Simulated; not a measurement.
# The substitutional impurity N_C in SiC (F-43m) at charge 0

One charge state (0) of a substitutional impurity in SiC (F-43m), run in a cell of 54 host atoms with 1 C taken out and 1 N put in.

Program: an electronic-structure code. Level of theory: plane-wave PAW DFT, r2SCAN; relaxation and single points of a defect supercell. Results are calculated unless marked as measured.

## Step 1: The structure

The cell holds 54 atoms: 27 Si, 26 C and 1 N. Cell: a = 9.242 Å, b = 9.242 Å, c = 9.242 Å, α = 60.0°, β = 60.0°, γ = 60.0°. It derives from SiC (space group F-43m). Nearest the centre at fractional (0.417, 0.417, 0.417): N28 at 0.00 Å, Si29 at 1.89 Å, Si33 at 1.89 Å, Si45 at 1.89 Å, Si27 at 1.89 Å, C46 at 3.08 Å, C34 at 3.08 Å, C16 at 3.08 Å.

Structure file:

```xyz
54
Lattice="0.0000 6.5349 6.5349 6.5349 0.0000 6.5349 6.5349 6.5349 0.0000" Properties=species:S:1:pos:R:3 pbc="T T T"
Si    0.0000    0.0000    0.0000
C     1.0891    1.0891    1.0891
Si    2.1783    2.1783    0.0000
C     3.2674    3.2674    1.0891
Si    4.3566    4.3566    0.0000
C     5.4457    5.4457    1.0891
Si    2.1783    0.0000    2.1783
C     3.2674    1.0891    3.2674
Si    4.3566    2.1783    2.1783
C     5.4457    3.2674    3.2674
Si    6.5349    4.3566    2.1783
C     7.6240    5.4457    3.2674
Si    4.3566    0.0000    4.3566
C     5.4457    1.0891    5.4457
Si    6.5349    2.1783    4.3566
C     7.6240    3.2674    5.4457
Si    8.7132    4.3566    4.3566
C     9.8023    5.4457    5.4457
Si    0.0000    2.1783    2.1783
C     1.0891    3.2674    3.2674
Si    2.1783    4.3566    2.1783
C     3.2674    5.4457    3.2674
Si    4.3566    6.5349    2.1783
C     5.4457    7.6240    3.2674
Si    2.1783    2.1783    4.3566
C     3.2674    3.2674    5.4457
Si    4.3566    4.3566    4.3566
N     5.4457    5.4457    5.4457
Si    6.5349    6.5349    4.3566
C     7.6240    7.6240    5.4457
Si    4.3566    2.1783    6.5349
C     5.4457    3.2674    7.6240
Si    6.5349    4.3566    6.5349
C     7.6240    5.4457    7.6240
Si    8.7132    6.5349    6.5349
C     9.8023    7.6240    7.6240
Si    0.0000    4.3566    4.3566
C     1.0891    5.4457    5.4457
Si    2.1783    6.5349    4.3566
C     3.2674    7.6240    5.4457
Si    4.3566    8.7132    4.3566
C     5.4457    9.8023    5.4457
Si    2.1783    4.3566    6.5349
C     3.2674    5.4457    7.6240
Si    4.3566    6.5349    6.5349
C     5.4457    7.6240    7.6240
Si    6.5349    8.7132    6.5349
C     7.6240    9.8023    7.6240
Si    4.3566    4.3566    8.7132
C     5.4457    5.4457    9.8023
Si    6.5349    6.5349    8.7132
C     7.6240    7.6240    9.8023
Si    8.7132    8.7132    8.7132
C     9.8023    9.8023    9.8023
```

Known beforehand: the electronic dielectric constant, 7.06, and the static one, 10.43, computed on the host (DFPT, PBEsol, on the r2SCAN cell), and a cell off the functional's own equilibrium shifts the ionic part.

The cell's shortest repeat is 9.2 Å.

The total moment is held at 1 μB.

## Step 2: Geometry, r2SCAN

Each atom starts 0.05 Å or so off its site in a random direction: a symmetric start keeps its symmetry, and would miss off-centre moves and Jahn–Teller distortions. Forces are taken on a 2×2×2 shifted mesh. The electron count is odd, so at least one spin is unpaired; this run locks the moment at 1 μB.

The input, q0_M1.relax/input.yaml:

```yaml
crystal:
  lattice:
    - [0.0, 2.17829624, 2.17829624]
    - [2.17829624, 0.0, 2.17829624]
    - [2.17829624, 2.17829624, 0.0]
  atoms:
    - { symbol: Si, position: [0.0, 0.0, 0.0] }
    - { symbol: C, position: [0.25, 0.25, 0.25] }
  supercell: [3, 3, 3]
  defects: [{ substitution: { at: 27, symbol: "N" } }]
basis:
  ecutwfc: 500
  xc_grid: 2
hamiltonian:
  xc: r2scan
  pseudopotentials: { kind: paw, paw: { folder: soft_1 } }
kpoints:
  mp_grid: { grid: [2, 2, 2], shift: [0.5, 0.5, 0.5] }
magnetization:
  spin_polarized: true
  initial_magnetization: 1
  spin_locking: { lock_magnetization: hard }
scf:
  occupations: { method: fixed }
  max_iter: 60
output:
  forces: true
  charged_corrections: { epsilon: 7.06, static_epsilon: 10.43 }
relax:
  f_tol: 0.02
  max_steps: 80
  random_displacement: { amplitude: 0.05, seed: 9416 }
checkpoint:
  write: "../q0_M1.relax.run"
  compress: false
  write_wavefunctions: true
  write_every: 100000
```

Started as:

```
> dft run input.yaml --threads 4 --pin off --max-ram 7536MiB --backend cpu --events-out ev --progress --plain --runs-dir out
```

Numbers of over 12 decimals in the logs are rounded to 6 here.

The log of the run:

```text
[... repeated set-up lines and file paths are left out, and long positions are rounded to six places ...]
Warning: This run holds its total moment fixed (magnetization.spin_locking.lock_magnetization: hard) and mixes its density by anderson or broyden (scf.mixing.algorithm, typed or taken by auto). [...]
Engine: dft, x86_64-unknown-linux-gnu
Pseudopotentials: kind: paw
Pseudopotential: Si, paw, valence charge 4, recommended cutoff 500 eV (meta_gga), soft_1/Si.paw
Pseudopotential: C, paw, valence charge 4, recommended cutoff 500 eV (meta_gga), soft_1/C.paw
Pseudopotential: N, paw, valence charge 5, recommended cutoff 500 eV (meta_gga), soft_1/N.paw
Functional definition: r2SCAN
  parameter k0 = 0.174
  parameter k1 = 0.065
  parameter a1 = 4.9479
  exchange = r2scan_x(k0 = k0, k1 = k1, a1 = a1)
  correlation = r2scan_c
Crystal: 54 atoms, lattice volume = 558.142 Å³
Basis set: ecut = 500 eV, 14163 PW (Γ), exchange–correlation on 144×144×144 points (8 copies of the dense FFT grid, shifted against one another)
Bands: 163, of which v1, the nominal top of the filled ones, is band 109 counted from 1 (108 counted from 0)
Symmetry: 1 space group operations
k-points: 4 of 8 (time reversal used)
Non-local potential: Si, projectors of the file, l = 0: 2, l = 1: 2, l = 2: 1
Non-local potential: C, projectors of the file, l = 0: 2, l = 1: 2, l = 2: 1
Non-local potential: N, projectors of the file, l = 0: 2, l = 1: 2, l = 2: 1
PAW form: soft (Blöchl's): semilocal exchange-correlation on the pseudo side does not see the compensation charge
PAW frozen core: Si, regenerated for the run's functional (the file was generated under x = pbe(κ = 0.804, μ = 0.219515), c = pbe(β = 0.066725))
PAW frozen core: C, regenerated for the run's functional (the file was generated under x = pbe(κ = 0.804, μ = 0.219515), c = pbe(β = 0.066725))
PAW frozen core: N, regenerated for the run's functional (the file was generated under x = pbe(κ = 0.804, μ = 0.219515), c = pbe(β = 0.066725))
PAW one-centre angular grid: Si, 302 points (default); XC on 160 Gauss nodes
PAW one-centre angular grid: C, 302 points (default); XC on 219 of its mesh's 2255 points in the sphere
PAW one-centre angular grid: N, 302 points (default); XC on 160 Gauss nodes
Initial density: superposition of atomic densities (chi_scale 0.1, normalization cell, long waves kept (reshape's long-wave potential 0.26 eV rms))
Starting moments: Σ|m| = 1 μB on 54 of 54 sites
Initial wavefunctions: pseudopotential atomic-orbital guess
Functional: x = r2scan, c = r2scan; τ floored in thin density (d = 2e-4 eV/Å³)
SCF iter   1: F=—  HF=-24237.018080 eV  |F-HF|=—  |Δ(HF+E_count)|=         —  Δρ=7.32e-2 (↑7.19e-2 ↓7.32e-2)  dr2=1.53e2  dr2_τ=3.77e0  dr2_m=4.49e-3  M=1.000 μB ∫|m|=1.000 μB  β_m=1.20  ethr=3.10e-3  ⟨swp⟩=5.0  Hψ=4544  notcnv=0  defer=416
preconditioner: auto → Resta (q_TF=auto, 2.331 Å⁻¹)  ε∞=3.8  [insulator: Δε(μ)=0.083 eV  Ē_g=13.739 eV  n_scr=112 (ndim 8)  ℏωp=23.2 eV  f_vac=0.000  ε∞_Penn≈3.8]
spin=Collinear: Resta preconditioning applied to the charge; magnetization (m = ρ↑ − ρ↓) channel mixes plain (no charge-response kernel on spin).
SCF iter   2: F=—  HF=-24206.974699 eV  |F-HF|=—  |Δ(HF+E_count)|=    3.00e1  Δρ=4.22e-2 (↑4.21e-2 ↓4.22e-2)  dr2=5.06e1  dr2_τ=2.02e-1  dr2_m=1.63e-4  M=1.000 μB ∫|m|=1.018 μB  β_m=1.20  ethr=3.10e-3  ⟨swp⟩=3.0  Hψ=2288  notcnv=0  defer=415  κ⁻¹=1.0e0(r=1)
SCF iter   3: F=—  HF=-24196.972929 eV  |F-HF|=—  |Δ(HF+E_count)|=    1.00e1  Δρ=1.60e-2 (↑1.59e-2 ↓1.60e-2)  dr2=4.16e0  dr2_τ=1.92e-2  dr2_m=3.98e-4  M=1.000 μB ∫|m|=1.142 μB  β_m=1.20  ethr=3.10e-3  ⟨swp⟩=3.5  Hψ=2096  notcnv=0  defer=407  κ⁻¹=6.1e-2(r=2)
SCF iter   4: F=—  HF=-24197.306336 eV  |F-HF|=—  |Δ(HF+E_count)|=   3.33e-1  Δρ=1.07e-2 (↑1.06e-2 ↓1.07e-2)  dr2=1.45e0  dr2_τ=7.74e-3  dr2_m=3.28e-4  M=1.000 μB ∫|m|=1.097 μB  β_m=1.20  ethr=1.92e-3  ⟨swp⟩=3.0  Hψ=2215  notcnv=0  defer=415  κ⁻¹=3.7e-3(r=3)
SCF iter   5: F=—  HF=-24197.508166 eV  |F-HF|=—  |Δ(HF+E_count)|=   2.02e-1  Δρ=1.42e-3 (↑1.29e-3 ↓1.42e-3)  dr2=3.58e-2  dr2_τ=3.06e-4  dr2_m=5.88e-4  M=1.000 μB ∫|m|=1.034 μB  β_m=1.20  ethr=6.68e-4  ⟨swp⟩=2.0  Hψ=1806  notcnv=0  defer=416  κ⁻¹=1.9e-4(r=4)
SCF iter   6: F=—  HF=-24197.514780 eV  |F-HF|=—  |Δ(HF+E_count)|=   6.61e-3  Δρ=8.26e-4 (↑8.26e-4 ↓8.16e-4)  dr2=9.71e-3  dr2_τ=9.76e-5  dr2_m=1.31e-5  M=1.000 μB ∫|m|=1.043 μB  β_m=1.20  ethr=1.65e-5  ⟨swp⟩=3.0  Hψ=1815  notcnv=0  defer=420  κ⁻¹=1.0e-4(r=5)
SCF iter   7: F=—  HF=-24197.516081 eV  |F-HF|=—  |Δ(HF+E_count)|=   1.30e-3  Δρ=4.44e-4 (↑4.12e-4 ↓4.44e-4)  dr2=2.46e-3  dr2_τ=1.77e-5  dr2_m=2.78e-5  M=1.000 μB ∫|m|=1.057 μB  β_m=1.20  ethr=4.47e-6  ⟨swp⟩=2.0  Hψ=2188  notcnv=0  defer=420  κ⁻¹=5.2e-6(r=6)
SCF iter   8: F=—  HF=-24197.516669 eV  |F-HF|=—  |Δ(HF+E_count)|=   5.88e-4  Δρ=1.84e-4 (↑1.82e-4 ↓1.84e-4)  dr2=4.23e-4  dr2_τ=3.49e-6  dr2_m=2.55e-6  M=1.000 μB ∫|m|=1.048 μB  β_m=1.20  ethr=1.13e-6  ⟨swp⟩=2.0  Hψ=1634  notcnv=0  defer=420  κ⁻¹=2.9e-6(r=7)
SCF iter   9: F=—  HF=-24197.516907 eV  |F-HF|=—  |Δ(HF+E_count)|=   2.38e-4  Δρ=4.49e-5 (↑4.18e-5 ↓4.49e-5)  dr2=4.29e-5  dr2_τ=2.56e-7  dr2_m=2.13e-6  M=1.000 μB ∫|m|=1.046 μB  β_m=1.20  ethr=1.95e-7  ⟨swp⟩=2.0  Hψ=1722  notcnv=0  defer=420  κ⁻¹=2.7e-7(r=8)
SCF iter  10: F=—  HF=-24197.516901 eV  |F-HF|=—  |Δ(HF+E_count)|=   6.65e-6  Δρ=2.33e-5 (↑2.33e-5 ↓2.32e-5)  dr2=1.24e-5  dr2_τ=4.39e-8  dr2_m=7.96e-8  M=1.000 μB ∫|m|=1.048 μB  β_m=1.20  ethr=4.61e-9  ⟨swp⟩=4.0  Hψ=3720  notcnv=0  κ⁻¹=1.9e-7(r=8)
SCF iter  11: F=—  HF=-24197.516896 eV  |F-HF|=—  |Δ(HF+E_count)|=   4.67e-6  Δρ=9.53e-6 (↑8.97e-6 ↓9.53e-6)  dr2=1.23e-6  dr2_τ=1.23e-8  dr2_m=3.82e-8  M=1.000 μB ∫|m|=1.048 μB  β_m=1.20  ethr=4.61e-9  ⟨swp⟩=4.0  Hψ=3491  notcnv=0  κ⁻¹=3.9e-7(r=8)
SCF iter  12: F=-24197.516896 eV  HF=-24197.516896 eV  |F-HF|=1.17e-7  |Δ(HF+E_count)|=   3.53e-7  Δρ=5.23e-6 (↑5.18e-6 ↓5.23e-6)  dr2=4.10e-7  dr2_τ=2.48e-9  dr2_m=2.17e-9  M=1.000 μB ∫|m|=1.048 μB  ethr=5.65e-10  ⟨swp⟩=3.0  Hψ=2426  notcnv=0
SCF 1 converged in 12 iterations: F = -24197.516896 eV  dr2 = 4.10e-7
  greatest PAW one-centre occupation: 0.806 electrons in one spin orbital (limit 2), on the N atom at site 27 (counted from 0), in its partial waves of l = 0
relax step   1: F+E_penalty+E_count = -24197.51689647 eV  Δ(F+E_penalty+E_count) = +0.000e0 eV  max|allowed force component| = 2.216e0 eV/Å  Δτ_max = 0.0000 Å  (12 SCF iters, dr2 threshold 1.00e-5 eV, accepted)
[... the SCF cycles and remarks between the steps are left out from here to the last step ...]
relax step   2: F+E_penalty+E_count = -24198.96266370 eV  Δ(F+E_penalty+E_count) = -1.446e0 eV  max|allowed force component| = 1.108e0 eV/Å  Δτ_max = 0.0605 Å  (7 SCF iters, dr2 threshold 1.00e-4 eV, accepted)
relax step   3: F+E_penalty+E_count = -24199.41154227 eV  Δ(F+E_penalty+E_count) = -4.489e-1 eV  max|allowed force component| = 3.462e-2 eV/Å  Δτ_max = 0.0359 Å  (6 SCF iters, dr2 threshold 7.67e-5 eV, accepted)
relax step   4: F+E_penalty+E_count = -24199.41155116 eV  Δ(F+E_penalty+E_count) = -8.890e-6 eV  max|allowed force component| = 3.464e-2 eV/Å  Δτ_max = 0.0000 Å  (6 SCF iters, accepted)
SCF iter   1: F=—  HF=-24199.412107 eV  |F-HF|=—  |Δ(HF+E_count)|=         —  Δρ=8.70e-5 (↑8.45e-5 ↓8.70e-5)  dr2=1.96e-4  dr2_τ=4.49e-5  dr2_m=1.14e-7  M=1.000 μB ∫|m|=1.046 μB  β_m=1.20  ethr=1.80e-6  ⟨swp⟩=5.0  Hψ=2606  notcnv=0  defer=419
SCF iter   2: F=—  HF=-24199.412109 eV  |F-HF|=—  |Δ(HF+E_count)|=   1.76e-6  Δρ=6.23e-5 (↑6.19e-5 ↓6.23e-5)  dr2=9.52e-5  dr2_τ=1.05e-7  dr2_m=5.11e-9  M=1.000 μB ∫|m|=1.046 μB  β_m=1.20  ethr=9.02e-8  ⟨swp⟩=2.5  Hψ=2236  notcnv=0  defer=419  κ⁻¹=1.0e0(r=1)
SCF iter   3: F=—  HF=-24199.411859 eV  |F-HF|=—  |Δ(HF+E_count)|=   2.49e-4  Δρ=2.66e-5 (↑2.66e-5 ↓2.65e-5)  dr2=1.45e-5  dr2_τ=3.79e-8  dr2_m=1.91e-9  M=1.000 μB ∫|m|=1.046 μB  β_m=1.20  ethr=4.39e-8  ⟨swp⟩=3.0  Hψ=1767  notcnv=0  defer=386  κ⁻¹=2.6e-1(r=2)
SCF iter   4: F=—  HF=-24199.411858 eV  |F-HF|=—  |Δ(HF+E_count)|=   1.52e-6  Δρ=1.03e-5 (↑1.03e-5 ↓1.03e-5)  dr2=2.03e-6  dr2_τ=7.16e-9  dr2_m=2.54e-10  M=1.000 μB ∫|m|=1.046 μB  β_m=1.20  ethr=6.70e-9  ⟨swp⟩=2.6  Hψ=1680  notcnv=0  defer=386  κ⁻¹=4.8e-3(r=3)
SCF iter   5: F=—  HF=-24199.411858 eV  |F-HF|=—  |Δ(HF+E_count)|=   2.91e-7  Δρ=3.35e-6 (↑3.31e-6 ↓3.35e-6)  dr2=1.71e-7  dr2_τ=8.67e-10  dr2_m=3.91e-10  M=1.000 μB ∫|m|=1.046 μB  β_m=1.20  ethr=9.36e-10  ⟨swp⟩=2.2  Hψ=1680  notcnv=0  defer=386  κ⁻¹=2.3e-4(r=4)
SCF iter   6: F=-24199.411858 eV  HF=-24199.411858 eV  |F-HF|=1.48e-8  |Δ(HF+E_count)|=   3.79e-8  Δρ=1.72e-6 (↑1.71e-6 ↓1.72e-6)  dr2=4.39e-8  dr2_τ=2.63e-10  dr2_m=1.85e-10  M=1.000 μB ∫|m|=1.046 μB  ethr=4.61e-11  ⟨swp⟩=4.0  Hψ=3372  notcnv=0
SCF 5 converged in 6 iterations: F = -24199.411858 eV  dr2 = 4.39e-8
relax step   5: F+E_penalty+E_count = -24199.41185829 eV  Δ(F+E_penalty+E_count) = -3.071e-4 eV  max|allowed force component| = 1.055e-2 eV/Å  Δτ_max = 0.0018 Å  (6 SCF iters, accepted)
NSCF: frozen V_eff on 4 k-points
the band table was solved once a step of the walk had ended and its energy, with any forces and stress, was formed, with the checks that follow a solve (7757 applications of the Hamiltonian). They found nothing against the state; [...]
iter 1 solved again at ethr=2.03e-11 eV; its pass at ethr=3.10e-3 eV (dr2=4.40e-8 eV) is discarded
SCF iter   1: F=—  HF=-24199.411858 eV  |F-HF|=—  |Δ(HF+E_count)|=         —  Δρ=1.72e-6 (↑1.71e-6 ↓1.72e-6)  dr2=4.40e-8  dr2_τ=2.62e-10  dr2_m=1.86e-10  M=1.000 μB ∫|m|=1.046 μB  β_m=1.20  ethr=2.03e-11  ⟨swp⟩=1.0  Hψ=3640  notcnv=0
SCF iter   2: F=-24199.411858 eV  HF=-24199.411858 eV  |F-HF|=1.06e-8  |Δ(HF+E_count)|=   7.88e-9  Δρ=1.28e-6 (↑1.28e-6 ↓1.28e-6)  dr2=2.44e-8  dr2_τ=1.16e-10  dr2_m=5.71e-12  M=1.000 μB ∫|m|=1.046 μB  ethr=2.03e-11  ⟨swp⟩=2.6  Hψ=2277  notcnv=0
SCF 6 converged in 2 iterations: F = -24199.411858 eV  dr2 = 2.44e-8
NSCF: frozen V_eff on 4 k-points
the band table was solved once a step of the walk had ended and its energy, with any forces and stress, was formed, with the checks that follow a solve (4856 applications of the Hamiltonian). They found nothing against the state; [...]
SCF converged after 2 iterations
Stability not checked: this state was not tested for a lower state beside it, because the mixer in use, unlike msr1, does not test its closes by its own steps (another_mixer; see scf.mixing.algorithm and scf.lower_state_search)
Magnetization: 1.0000 μB (109.0000 up, 108.0000 down)
Absolute magnetization: 1.0502 μB (∫|ρ↑−ρ↓|, with the PAW one-centre terms)
Spin contamination: 0.0009 ħ² per cell (⟨S²⟩ above its minimum at these occupations)
Per-site moments (μB) at R_I (Å): [(0.00359157, 0.777623), (0.00334751, 0.777168), (0.00494006, 0.777121), [... 51 left out ...]
Free energy (F): -24199.411858 eV
Harris-Foulkes:  -24199.411858 eV  (|F-HF|=1.06e-8)
Internal energy: -24199.411858 eV  (E = F + TS)
E sigma→0 (E₀):  -24199.411858 eV
Fermi energy:    11.734839 (↑ 11.905617, ↓ 9.231588) eV
--- Per-component energies (eV) ---
  E_band       = 679.862196
  E_kinetic    = 3649.538346
  E_local      = -2671.337414  (includes V_loc(G=0)·N_el)
  E_nonlocal   = 1196.630587
  E_hartree    = 909.896749
  E_xc         = -2749.475510
  E_vxc        = -3198.583786  (∫ρ·V_xc dr)
  E_paw        = -16765.455339  (= ΣΔE_a)
  E_vpaw       = -265.887390  (= ΣTr[D̂ρ^β])
  E_aug_tail   = 0.000372  (compensation charges beyond the density's cutoff)
  E_vtau       = 149.708027  (kinetic-family band-sum trace: ∫τ·v_τ [+ j·A + Jᵃ·Aᵃ] dr)
  E_ewald      = -7766.472269
  E_core_change = -2.737379  (= ΣΔE_core)
  E_smearing   = -0.000000  (= −TS)
  E_closure    = 0.000000  (closes the sum)
  Σ components = -24199.411858   (vs F -24199.411858, Δ=0.00e0)
--- Forces (eV/Å), atoms counted from 1 ---
  atom   1  Si    -0.00056900    -0.00061424     0.00426103
  atom   2  C     -0.00068692    -0.00228281     0.00049272
  [... 9 atoms left out ...]
  atom  12  C     -0.00116349    -0.00064268     0.00118100
  [... 3 atoms left out ...]
  atom  16  C      0.00154730     0.00003854     0.00018929
  [... 10 atoms left out ...]
  atom  27  Si     0.00625070     0.00401129     0.00971125
  atom  28  N     -0.00383239    -0.01048326    -0.00340958
  atom  29  Si     0.00117309     0.00419058    -0.00752816
  atom  30  C      0.00110116     0.00252434     0.00396766
  [... 2 atoms left out ...]
  atom  33  Si    -0.00241786    -0.00020072    -0.00024563
  atom  34  C      0.00267143     0.00296880     0.00035120
  [... 10 atoms left out ...]
  atom  45  Si    -0.00372598    -0.00008439     0.00197650
  atom  46  C      0.00255823    -0.00027204     0.00081607
  [... 8 atoms left out ...]
  max |Σ_I F_I| component: 4.98e-3 eV/Å
--- Band table (eV; the first three rows and the last of 8) ---
  k-point 0 ↑: bands = ["-8.0970", "-6.4447", "-5.4905", "-4.9119", [... 155 left out ...] "17.8402", "18.2748", "18.2748", "18.2944"]
  k-point 1 ↑: bands = ["-8.0804", "-6.1895", "-5.8236", "-5.4610", [... 155 left out ...] "17.9355", "17.9600", "17.9741", "18.1538"]
  [... further k-points left out ...]
--- Relaxed structure (5 steps of the walk, 5 accepted, 0 SCFs on fresh bases) ---
  F+E_penalty+E_count = -24199.41185829 eV   max|allowed force component| = 1.055e-2 eV/Å
  atoms:
    - { symbol: Si, position: [-0.000868, -7.233742494600916e-5, 8.812639048705947e-5] }
    - { symbol: C, position: [0.082572, 0.083366, 0.083529] }
    [... 9 atoms left out ...]
    - { symbol: C, position: [0.083712, 0.417156, 0.748678] }
    [... 3 atoms left out ...]
    - { symbol: C, position: [0.083708, 0.748538, 0.417292] }
    [... 10 atoms left out ...]
    - { symbol: Si, position: [0.331228, 0.332004, 0.332177] }
    - { symbol: N, position: [0.416017, 0.416750, 0.416939] }
    - { symbol: Si, position: [0.331308, 0.332110, 0.670875] }
    - { symbol: C, position: [0.416326, 0.417141, 0.748749] }
    [... 2 atoms left out ...]
    - { symbol: Si, position: [0.331280, 0.670803, 0.332223] }
    - { symbol: C, position: [0.416347, 0.748607, 0.417270] }
    [... 10 atoms left out ...]
    - { symbol: Si, position: [0.669996, 0.332075, 0.332235] }
    - { symbol: C, position: [0.747819, 0.417129, 0.417287] }
    [... 8 atoms left out ...]
```

The job ended after 5.3 min (4 threads of Intel Xeon Platinum 8259CL at 2.50GHz (Skylake/Cascade Lake), shared host; peak memory 3.3 GiB; 19 min of CPU time).

Relaxation path:

```
step  energy less that of the first step (eV)  largest force component (eV/Å)
   1                                   0.0000                          2.2157
   2                                  -1.4458                          1.1079
   3                                  -1.8946                          0.0346
   4                                  -1.8947                          0.0346
   5                                  -1.8950                          0.0106
```

The atoms that moved most (Å, from the sites as typed, ahead of the random displacement, the mean shift of all atoms taken out):

```
atom      dx      dy      dz  length
Si27  -0.019  -0.019  -0.019   0.033
Si33   0.017  -0.018   0.017   0.030
Si45  -0.018   0.017   0.017   0.030
Si29   0.017   0.017  -0.018   0.030
 C24  -0.004  -0.008   0.009   0.013
 C12  -0.008  -0.004   0.009   0.013
 C16  -0.008   0.009  -0.004   0.013
 C44   0.009  -0.004  -0.008   0.013
```

The largest force component ends at 0.0106 eV/Å, within the tolerance of 0.02 eV/Å. The energy fell by 1.89 eV, counted from the randomly displaced start.

Neighbours of N28 at the end:

```
atom  distance (Å)
Si29         1.916
Si45         1.916
Si33         1.917
Si27         1.919
 C24         3.068
 C40         3.068
 C44         3.068
 C12         3.068
 C22         3.069
 C16         3.069
 C32         3.069
 C26         3.069
 C10         3.069
 C30         3.070
 C46         3.070
 C34         3.070
```

(Part 1 of 2 ends here.)

[Logs are printed without paths, hosts, clocks, repeated set-up lines and the standing remarks that a program may print on its own settings, such as how far it seeks lower states.]

[Hosts, paths, dates, database ids (printed as entryN), source tags and the programs' standing remarks are cut or masked in the printed files.]

[A defect's name tells the site on which it was built; relaxed atoms can leave that site.]

[For some hosts the program warned that the k-mesh of the response run may be too coarse for force constants and the static dielectric constant; such warnings are not shown here.]
